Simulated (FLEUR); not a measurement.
# Does NiC2S2N2 carry moments in FLEUR?

Aim: find out whether NiC2S2N2 carries moments when they start parallel, and what they gain.

Program: FLEUR MaX-R8.1. Level of theory: PBE with U = 6 eV on Ni d; all-electron FLAPW, Dirac cores, scalar-relativistic bands. Results are calculated unless marked as measured.

**1. The structure**

It takes space group C2/m (No. 12, monoclinic). The conventional cell has a = 10.507 Å, b = 3.619 Å, c = 6.163 Å, α = 90.00°, β = 107.51°, γ = 90.00°. Nearest to Ni lie 2 N at 1.98 Å and 4 S at 2.48 Å. Nearest to C lie 1 N at 1.19 Å and 1 S at 1.59 Å. S has 1 C at 1.59 Å and 2 Ni at 2.48 Å nearest. Nearest to N lie 1 C at 1.19 Å and 1 Ni at 1.98 Å. Farther neighbours and most contacts between anions are not listed.

Structure file:

```xyz
7
Lattice="5.2535 -1.8094 0.0000 5.2535 1.8094 0.0000 -1.8540 0.0000 5.8770" Properties=species:S:1:pos:R:3 pbc="T T T"
Ni    0.0000    0.0000    0.0000
C     7.6332    0.0000    1.2259
C     1.0197    0.0000    4.6511
S     6.0660    0.0000    1.4945
S     2.5870    0.0000    4.3825
N     8.7998    0.0000    0.9985
N    -0.1469    0.0000    4.8785
```

**2. Order 1, typed as ferro +**

The parallel start comes first: it shows whether parallel moments hold. A Hubbard U acts on the open shell, since semilocal functionals spread its electrons too much.

inpgen writes inp.xml from crystal.txt; cutoffs, mixing, functional, smearing and local orbitals are then set in the file. The k list default-1 (kpts.xml, not shown) is a Γ-centred 8×8×4 mesh; where the ranks do not divide the number of points, some are split in two of half the weight.

inp.xml reads:

```
<?xml version="1.0" encoding="UTF-8" standalone="no"?>
<fleurInput fleurInputVersion="0.39">
   <comment>
      NiC2S2N2
   </comment>
   <calculationSetup>
      <cutoffs Kmax="4.4" Gmax="13.2" GmaxXC="13.2" numbands="0"/>
      <scfLoop itmax="120" minDistance="0.0001" maxIterBroyd="15" imix="Anderson" alpha="0.05" precondParam="0.0" spinf="2.0" sdNocoIR="T"/>
      <coreElectrons ctail="T" frcor="F" kcrel="0" coretail_lmax="0"/>
      <xcFunctional name="pbe" relativisticCorrections="F"/>
      <magnetism jspins="2"/>
      <soc l_soc="F" theta="0.0" phi="0.0" spav="F"/>
      <expertModes spex="0" secvar="F"/>
      <geometryOptimization l_f="F" forcealpha="1.0" forcemix="BFGS" epsdisp="0.00001" epsforce="0.00001"/>
      <ldaU l_linMix="F" mixParam="0.05" spinf="1.0"/>
   </calculationSetup>
   <cell>
      <bzIntegration valenceElectrons="48.0" mode="hist" fermiSmearingEnergy="0.00183747">
         <kPointListSelection listName="default-1"/>
         <xi:include xmlns:xi="http://www.w3.org/2001/XInclude" href="kpts.xml"> </xi:include>
      </bzIntegration>
      <xi:include xmlns:xi="http://www.w3.org/2001/XInclude" href="sym.xml"> </xi:include>
      <bulkLattice scale="1.0">
         <bravaisMatrix>
            <row-1>    9.9276761955860984    -3.4193554875268468     0.0000000000000000</row-1>
            <row-2>    9.9276761955860984     3.4193554875268468     0.0000000000000000</row-2>
            <row-3>   -3.5036064414243389     0.0000000000000000    11.1059367344848337</row-3>
         </bravaisMatrix>
      </bulkLattice>
   </cell>
   <atomSpecies>
      <species name="Nickel (Ni2.002" element="Ni" atomicNumber="28">
         <mtSphere radius="2.55" gridPoints="843" logIncrement="0.015"/>
         <atomicCutoffs lmax="10" lnonsphr="8"/>
         <electronConfig flipSpins="F">
            <coreConfig>(1s1/2) (2s1/2) (2p1/2) (2p3/2)</coreConfig>
            <valenceConfig>(3s1/2) (3p1/2) (3p3/2) (4s1/2) (3d3/2) (3d5/2)</valenceConfig>
            <stateOccupation state="(3d3/2)" spinUp="2.0" spinDown="1.2"/>
            <stateOccupation state="(3d5/2)" spinUp="3.0" spinDown="1.8"/>
         </electronConfig>
         <energyParameters s="4" p="4" d="3" f="4"/>
         <ldaU l="2" U="6.0" J="0.0" l_amf="F"/>
         <lo type="SCLO" l="0" n="3" eDeriv="0"/>
         <lo type="SCLO" l="1" n="3" eDeriv="0"/>
      </species>
      <species name="Carbon (C)" element="C" atomicNumber="6">
         <mtSphere radius="1.09" gridPoints="361" logIncrement="0.028"/>
         <atomicCutoffs lmax="6" lnonsphr="4"/>
         <electronConfig flipSpins="F">
            <coreConfig>(1s1/2)</coreConfig>
            <valenceConfig>(2s1/2) (2p1/2) (2p3/2)</valenceConfig>
            <stateOccupation state="(2p1/2)" spinUp="0.333333" spinDown="0.333333"/>
            <stateOccupation state="(2p3/2)" spinUp="0.666667" spinDown="0.666667"/>
         </electronConfig>
         <energyParameters s="2" p="2" d="3" f="4"/>
      </species>
      <species name="Sulfur (S)" element="S" atomicNumber="16">
         <mtSphere radius="1.83" gridPoints="605" logIncrement="0.019"/>
         <atomicCutoffs lmax="8" lnonsphr="6"/>
         <electronConfig flipSpins="F">
            <coreConfig>(1s1/2) (2s1/2) (2p1/2) (2p3/2)</coreConfig>
            <valenceConfig>(3s1/2) (3p1/2) (3p3/2)</valenceConfig>
            <stateOccupation state="(3p1/2)" spinUp="0.666667" spinDown="0.666667"/>
            <stateOccupation state="(3p3/2)" spinUp="1.333333" spinDown="1.333333"/>
         </electronConfig>
         <energyParameters s="3" p="3" d="3" f="4"/>
      </species>
      <species name="Nitrogen (N)" element="N" atomicNumber="7">
         <mtSphere radius="1.09" gridPoints="361" logIncrement="0.028"/>
         <atomicCutoffs lmax="6" lnonsphr="4"/>
         <electronConfig flipSpins="F">
            <coreConfig>(1s1/2)</coreConfig>
            <valenceConfig>(2s1/2) (2p1/2) (2p3/2)</valenceConfig>
            <stateOccupation state="(2p1/2)" spinUp="0.500000" spinDown="0.500000"/>
            <stateOccupation state="(2p3/2)" spinUp="1.000000" spinDown="1.000000"/>
         </electronConfig>
         <energyParameters s="2" p="2" d="3" f="4"/>
      </species>
   </atomSpecies>
   <atomGroups>
      <atomGroup species="Nickel (Ni2.002">
         <relPos label="                   1">.0000000000 .0000000000 .0000000000</relPos>
         <force calculate="T" relaxXYZ="TTT"/>
      </atomGroup>
      <atomGroup species="Carbon (C)">
         <relPos label="                   2">-.2367000000 -.2367000000 .2086000000</relPos>
         <relPos label="                   3">.2367000000 .2367000000 -.2086000000</relPos>
         <force calculate="T" relaxXYZ="TTT"/>
      </atomGroup>
      <atomGroup species="Sulfur (S)">
         <relPos label="                   4">-.3778000000 -.3778000000 .2543000000</relPos>
         <relPos label="                   5">.3778000000 .3778000000 -.2543000000</relPos>
         <force calculate="T" relaxXYZ="TTT"/>
      </atomGroup>
      <atomGroup species="Nitrogen (N)">
         <relPos label="                   6">-.1325000000 -.1325000000 .1699000000</relPos>
         <relPos label="                   7">.1325000000 .1325000000 -.1699000000</relPos>
         <force calculate="T" relaxXYZ="TTT"/>
      </atomGroup>
   </atomGroups>
   <output dos="F" band="F" slice="F">
      <bandDOS minEnergy="-.5*Htr" maxEnergy="0.5*Htr" sigma="0.015" storeEVData="T"/>
      <plotting iplot="0" polar="F">
         <plot TwoD="T" vec1="  1.0  0.0  0.0" vec2="  0.0  1.0  0.0" vec3="  0.0  0.0  1.0" zero="  0.0  0.0  0.0" file="plot"/>
      </plotting>
      <moessbauerParams electricFieldGradient="F" isomerShift="F" coreHyperfine="F" valenceHyperfine="F"/>
   </output>
</fleurInput>
```

crystal.txt reads:

```
NiC2S2N2
&input film=F cartesian=F /
5.25350000000  -1.80944500000  0.00000000000
5.25350000000  1.80944500000  0.00000000000
-1.85402868480  0.00000000000  5.87700862570
1.8897261246
1.0 1.0 1.0

7
28 0.00000000000  0.00000000000  0.00000000000 : 2.002
6 0.76330000000  0.76330000000  0.20860000000
6 0.23670000000  0.23670000000  0.79140000000
16 0.62220000000  0.62220000000  0.25430000000
16 0.37780000000  0.37780000000  0.74570000000
7 0.86750000000  0.86750000000  0.16990000000
7 0.13250000000  0.13250000000  0.83010000000

&kpt div1=8 div2=8 div3=4 gamma=T /
```

The run is started by

```
OMP_NUM_THREADS=1 inpgen -f crystal.txt > inpgen.log  # inp.xml is then edited as shown
OMP_NUM_THREADS=1 mpirun -n 4 fleur_MPI > fleur.log
```

The log of the run:

```text
Welcome to FLEUR        (www.flapw.de)
      MaX-Release 8.1          (www.max-centre.eu)

 ========== k-point set info ==========
 Selected k-point list: default-1
 k-point list type: mesh
 0 x 0 x 0
 Number of k points: 80

 ------------Calculation Setup---------------------------
 Number of MPI-tasks      :            4
 Number of PE/node        :            4
 Number of OMP-threads    :            1
 k-points in parallel     :            4
 pe's per k-point         :            1
 No of k-point loops      :           20
 Eigenvalue solver        :       lapack
 Number of basis functions:         1140
 Approximate size of matrices (H+S) per k-point:         0.019 GB
 --------------------------------------------------------
 no density matrix found ... skipping LDA+U
 Reset of history
 Iteration:     1   Distance:      20.92445271 me/bohr^3
 Iteration:     2   Distance:      20.63405575 me/bohr^3
 Iteration:     3   Distance:      19.06157121 me/bohr^3
 Iteration:     4   Distance:      11.78733528 me/bohr^3
 Iteration:     5   Distance:       6.63048775 me/bohr^3
 Iteration:     6   Distance:       3.10445456 me/bohr^3
 Iteration:     7   Distance:       2.17894347 me/bohr^3
 Iteration:     8   Distance:       1.62333267 me/bohr^3
 Iteration:     9   Distance:       1.12918714 me/bohr^3
 Iteration:    10   Distance:       0.93173300 me/bohr^3
[... 25 iterations left out ...]
 Iteration:    36   Distance:       0.00084309 me/bohr^3
 Iteration:    37   Distance:       0.00095284 me/bohr^3
 Iteration:    38   Distance:       0.00097066 me/bohr^3
 Iteration:    39   Distance:       0.00032836 me/bohr^3
 Iteration:    40   Distance:       0.00048851 me/bohr^3
 Iteration:    41   Distance:       0.00013560 me/bohr^3
 Iteration:    42   Distance:       0.00021474 me/bohr^3
 Iteration:    43   Distance:       0.00021023 me/bohr^3
 Iteration:    44   Distance:       0.00010269 me/bohr^3
 Iteration:    45   Distance:       0.00009859 me/bohr^3

 ********************************************************************
 Run finished successfully
 Stop message:
   all done
 ********************************************************************

--- out.xml (last complete iteration) ---
<iteration numberForCurrentRun="   45" overallNumber="   45">
         [... left out ...]
         <bandgap value="1.9779717964" units="eV"/>
         <sumValenceSingleParticleEnergies value="-25.9759563457" units="Htr"/>
         <FermiEnergy value="0.1107588689" units="Htr"/>
         <valenceDensity>
            <mtCharges spin="1">
               <mtCharge atomType="1" total="9.5954346" s="1.2338736" p="3.3080952" d="4.9837840" f="0.0469140"/>
               <mtCharge atomType="2" total="0.6342475" s="0.2113377" p="0.4142450" d="0.0073067" f="0.0011391"/>
               <mtCharge atomType="3" total="1.7514693" s="0.6086257" p="1.0946974" d="0.0411178" f="0.0053336"/>
               <mtCharge atomType="4" total="1.0755433" s="0.3628914" p="0.7073091" d="0.0046416" f="0.0005838"/>
            </mtCharges>
            <mtCharges spin="2">
               <mtCharge atomType="1" total="7.9902304" s="1.2301392" p="3.3070243" d="3.3862661" f="0.0454668"/>
               <mtCharge atomType="2" total="0.6355424" s="0.2100035" p="0.4173923" d="0.0068139" f="0.0011239"/>
               <mtCharge atomType="3" total="1.6812190" s="0.6014830" p="1.0327066" d="0.0400598" f="0.0052558"/>
               <mtCharge atomType="4" total="1.0348906" s="0.3542783" p="0.6754084" d="0.0044987" f="0.0005898"/>
            </mtCharges>
            <spinDependentCharge spin="1" total="25.0000000" interstitial="8.4820451" mtSpheres="16.5179549"/>
            <spinDependentCharge spin="2" total="23.0000000" interstitial="8.3064658" mtSpheres="14.6935342"/>
            <totalCharge value="48.0000000000"/>
         </valenceDensity>
         [... left out ...]
         <allElectronCharges>
            <spinDependentCharge spin="1" total="44.0000000" interstitial="8.4847350" mtSpheres="35.5152650"/>
            <spinDependentCharge spin="2" total="42.0000000" interstitial="8.3091529" mtSpheres="33.6908471"/>
            <totalCharge value="85.9999999771"/>
         </allElectronCharges>
         <magneticMomentsInMTSpheres units="muBohr">
            <globalMagMoment atomType="1" vec="0.00000   0.00000   1.60520"/>
            <localMagMoment atomType="1" vec="0.00000   0.00000   1.60520"/>
            <globalMagMoment atomType="2" vec="0.00000   0.00000  -0.00129"/>
            <localMagMoment atomType="2" vec="0.00000   0.00000  -0.00129"/>
            <globalMagMoment atomType="3" vec="0.00000   0.00000   0.07025"/>
            <localMagMoment atomType="3" vec="0.00000   0.00000   0.07025"/>
            <globalMagMoment atomType="4" vec="0.00000   0.00000   0.04065"/>
            <localMagMoment atomType="4" vec="0.00000   0.00000   0.04065"/>
         </magneticMomentsInMTSpheres>
         <moessbauerParams unitsHFF="kG" unitsIS="e/bohr^3" unitsEFG="Htr/bohr^2">
         </moessbauerParams>
         <totalEnergy value="    -2504.6640811371" units="Htr">
            <sumOfEigenvalues value="    -1424.3684179403">
               <coreElectrons value="-1398.3924615946"/>
               <valenceElectrons value="-25.9759563457"/>
            </sumOfEigenvalues>
            <densityCoulombPotentialIntegral value="-3774.9364130444"/>
            <densityEffectivePotentialIntegral value="-3955.1571272796"/>
            <chargeDenXCDenIntegral value="-139.2679149843"/>
            <FockExchangeEnergyValence value="0.0000000000"/>
            <FockExchangeEnergyCore value="0.0000000000"/>
            <atomTypeDependentContributions atomType="1">
               <electronNucleiInteractionDifferentMTs value="1827.3724546553"/>
               <MadelungTerm value="-4.4984073067"/>
            </atomTypeDependentContributions>
            <atomTypeDependentContributions atomType="2">
               <electronNucleiInteractionDifferentMTs value="79.3502102411"/>
               <MadelungTerm value="-10.6189827713"/>
            </atomTypeDependentContributions>
            <atomTypeDependentContributions atomType="3">
               <electronNucleiInteractionDifferentMTs value="936.5520905144"/>
               <MadelungTerm value="-20.7714434257"/>
            </atomTypeDependentContributions>
            <atomTypeDependentContributions atomType="4">
               <electronNucleiInteractionDifferentMTs value="116.0719599954"/>
               <MadelungTerm value="-14.3514349956"/>
            </atomTypeDependentContributions>
            <dftUCorrection value="-0.8703149356"/>
            <tkbTimesEntropy value="0.0000000000"/>
            <freeEnergy value="-2504.6640811371"/>
            <extrapolationTo0K value="-2504.6640811371"/>
         </totalEnergy>
         <ldaUDensityMatrix>
            <densityMatrixFor spin="1" atomType="1" uIndex="1" l="2" U="6.00000000" J="0.00000000">
               (+0.99344,+0.00000) (-0.01009,+0.00000) (-0.00175,+0.00000) (+0.02578,+0.00000) (+0.00982,+0.00000)
               (-0.01009,+0.00000) (+1.00997,+0.00000) (+0.00231,+0.00000) (-0.00976,+0.00000) (-0.02578,+0.00000)
               (-0.00175,+0.00000) (+0.00231,+0.00000) (+0.97696,+0.00000) (-0.00231,+0.00000) (-0.00175,+0.00000)
               (+0.02578,+0.00000) (-0.00976,+0.00000) (-0.00231,+0.00000) (+1.00997,+0.00000) (+0.01009,+0.00000)
               (+0.00982,+0.00000) (-0.02578,+0.00000) (-0.00175,+0.00000) (+0.01009,+0.00000) (+0.99344,+0.00000)
            </densityMatrixFor>
            <densityMatrixFor spin="2" atomType="1" uIndex="1" l="2" U="6.00000000" J="0.00000000">
               (+0.72656,+0.00000) (+0.00577,+0.00000) (+0.02297,+0.00000) (-0.33734,+0.00000) (-0.02747,+0.00000)
               (+0.00577,+0.00000) (+0.48371,+0.00000) (-0.02826,+0.00000) (-0.04361,+0.00000) (+0.33734,+0.00000)
               (+0.02297,+0.00000) (-0.02826,+0.00000) (+0.96572,+0.00000) (+0.02826,+0.00000) (+0.02297,+0.00000)
               (-0.33734,+0.00000) (-0.04361,+0.00000) (+0.02826,+0.00000) (+0.48371,+0.00000) (-0.00577,+0.00000)
               (-0.02747,+0.00000) (+0.33734,+0.00000) (+0.02297,+0.00000) (-0.00577,+0.00000) (+0.72656,+0.00000)
            </densityMatrixFor>
         </ldaUDensityMatrix>
         <ldaUDensityMatrixConvergence>
            <distance spin="1" distance="0.000002"/>
            <distance spin="2" distance="0.000015"/>
         </ldaUDensityMatrixConvergence>
         <densityConvergence units="me/bohr^3">
            <chargeDensity spin="1" distance="0.0000367951"/>
            <chargeDensity spin="2" distance="0.0000725568"/>
            <overallChargeDensity distance="0.0000592975"/>
            <spinDensity distance="0.0000985929"/>
         </densityConvergence>
      </iteration>
```

Wall time 16 min (4 MPI ranks of Arm Neoverse V2, shared host); peak memory 0.67 GiB.

Spin moment in the muffin-tin sphere by atom:

| atom | spin moment in the muffin-tin sphere (μB) |
| --- | --- |
| Ni1 | 1.61 |
| C2 | 0.00 |
| C3 | 0.00 |
| S4 | 0.07 |
| S5 | 0.07 |
| N6 | 0.04 |
| N7 | 0.04 |

This step gave:

```yaml
free_energy: -68155.3817 eV
program_s_band_gap_on_this_mesh_in_a_metal_only_a_level_spacing: 1.978 eV
magnetization: 2 μB
final_state: ferromagnetic
```

After 45 cycles the largest moment stands at 1.61 μB.

(Part 1 of 2 ends here.)

[Logs and program files are shortened in this print: banners, set-up blocks, solver, clock and traceback lines can be left out without a mark of their own.]

[Logs are printed without paths, hosts, clocks, repeated set-up lines and the standing remarks that a program may print on its own settings, such as how far it seeks lower states.]

[Hosts, paths, dates, database ids (printed as entryN), source tags and the programs' standing remarks are cut or masked in the printed files.]

[Where a cell is said to come from a database of computed structures, the database is the Materials Project.]
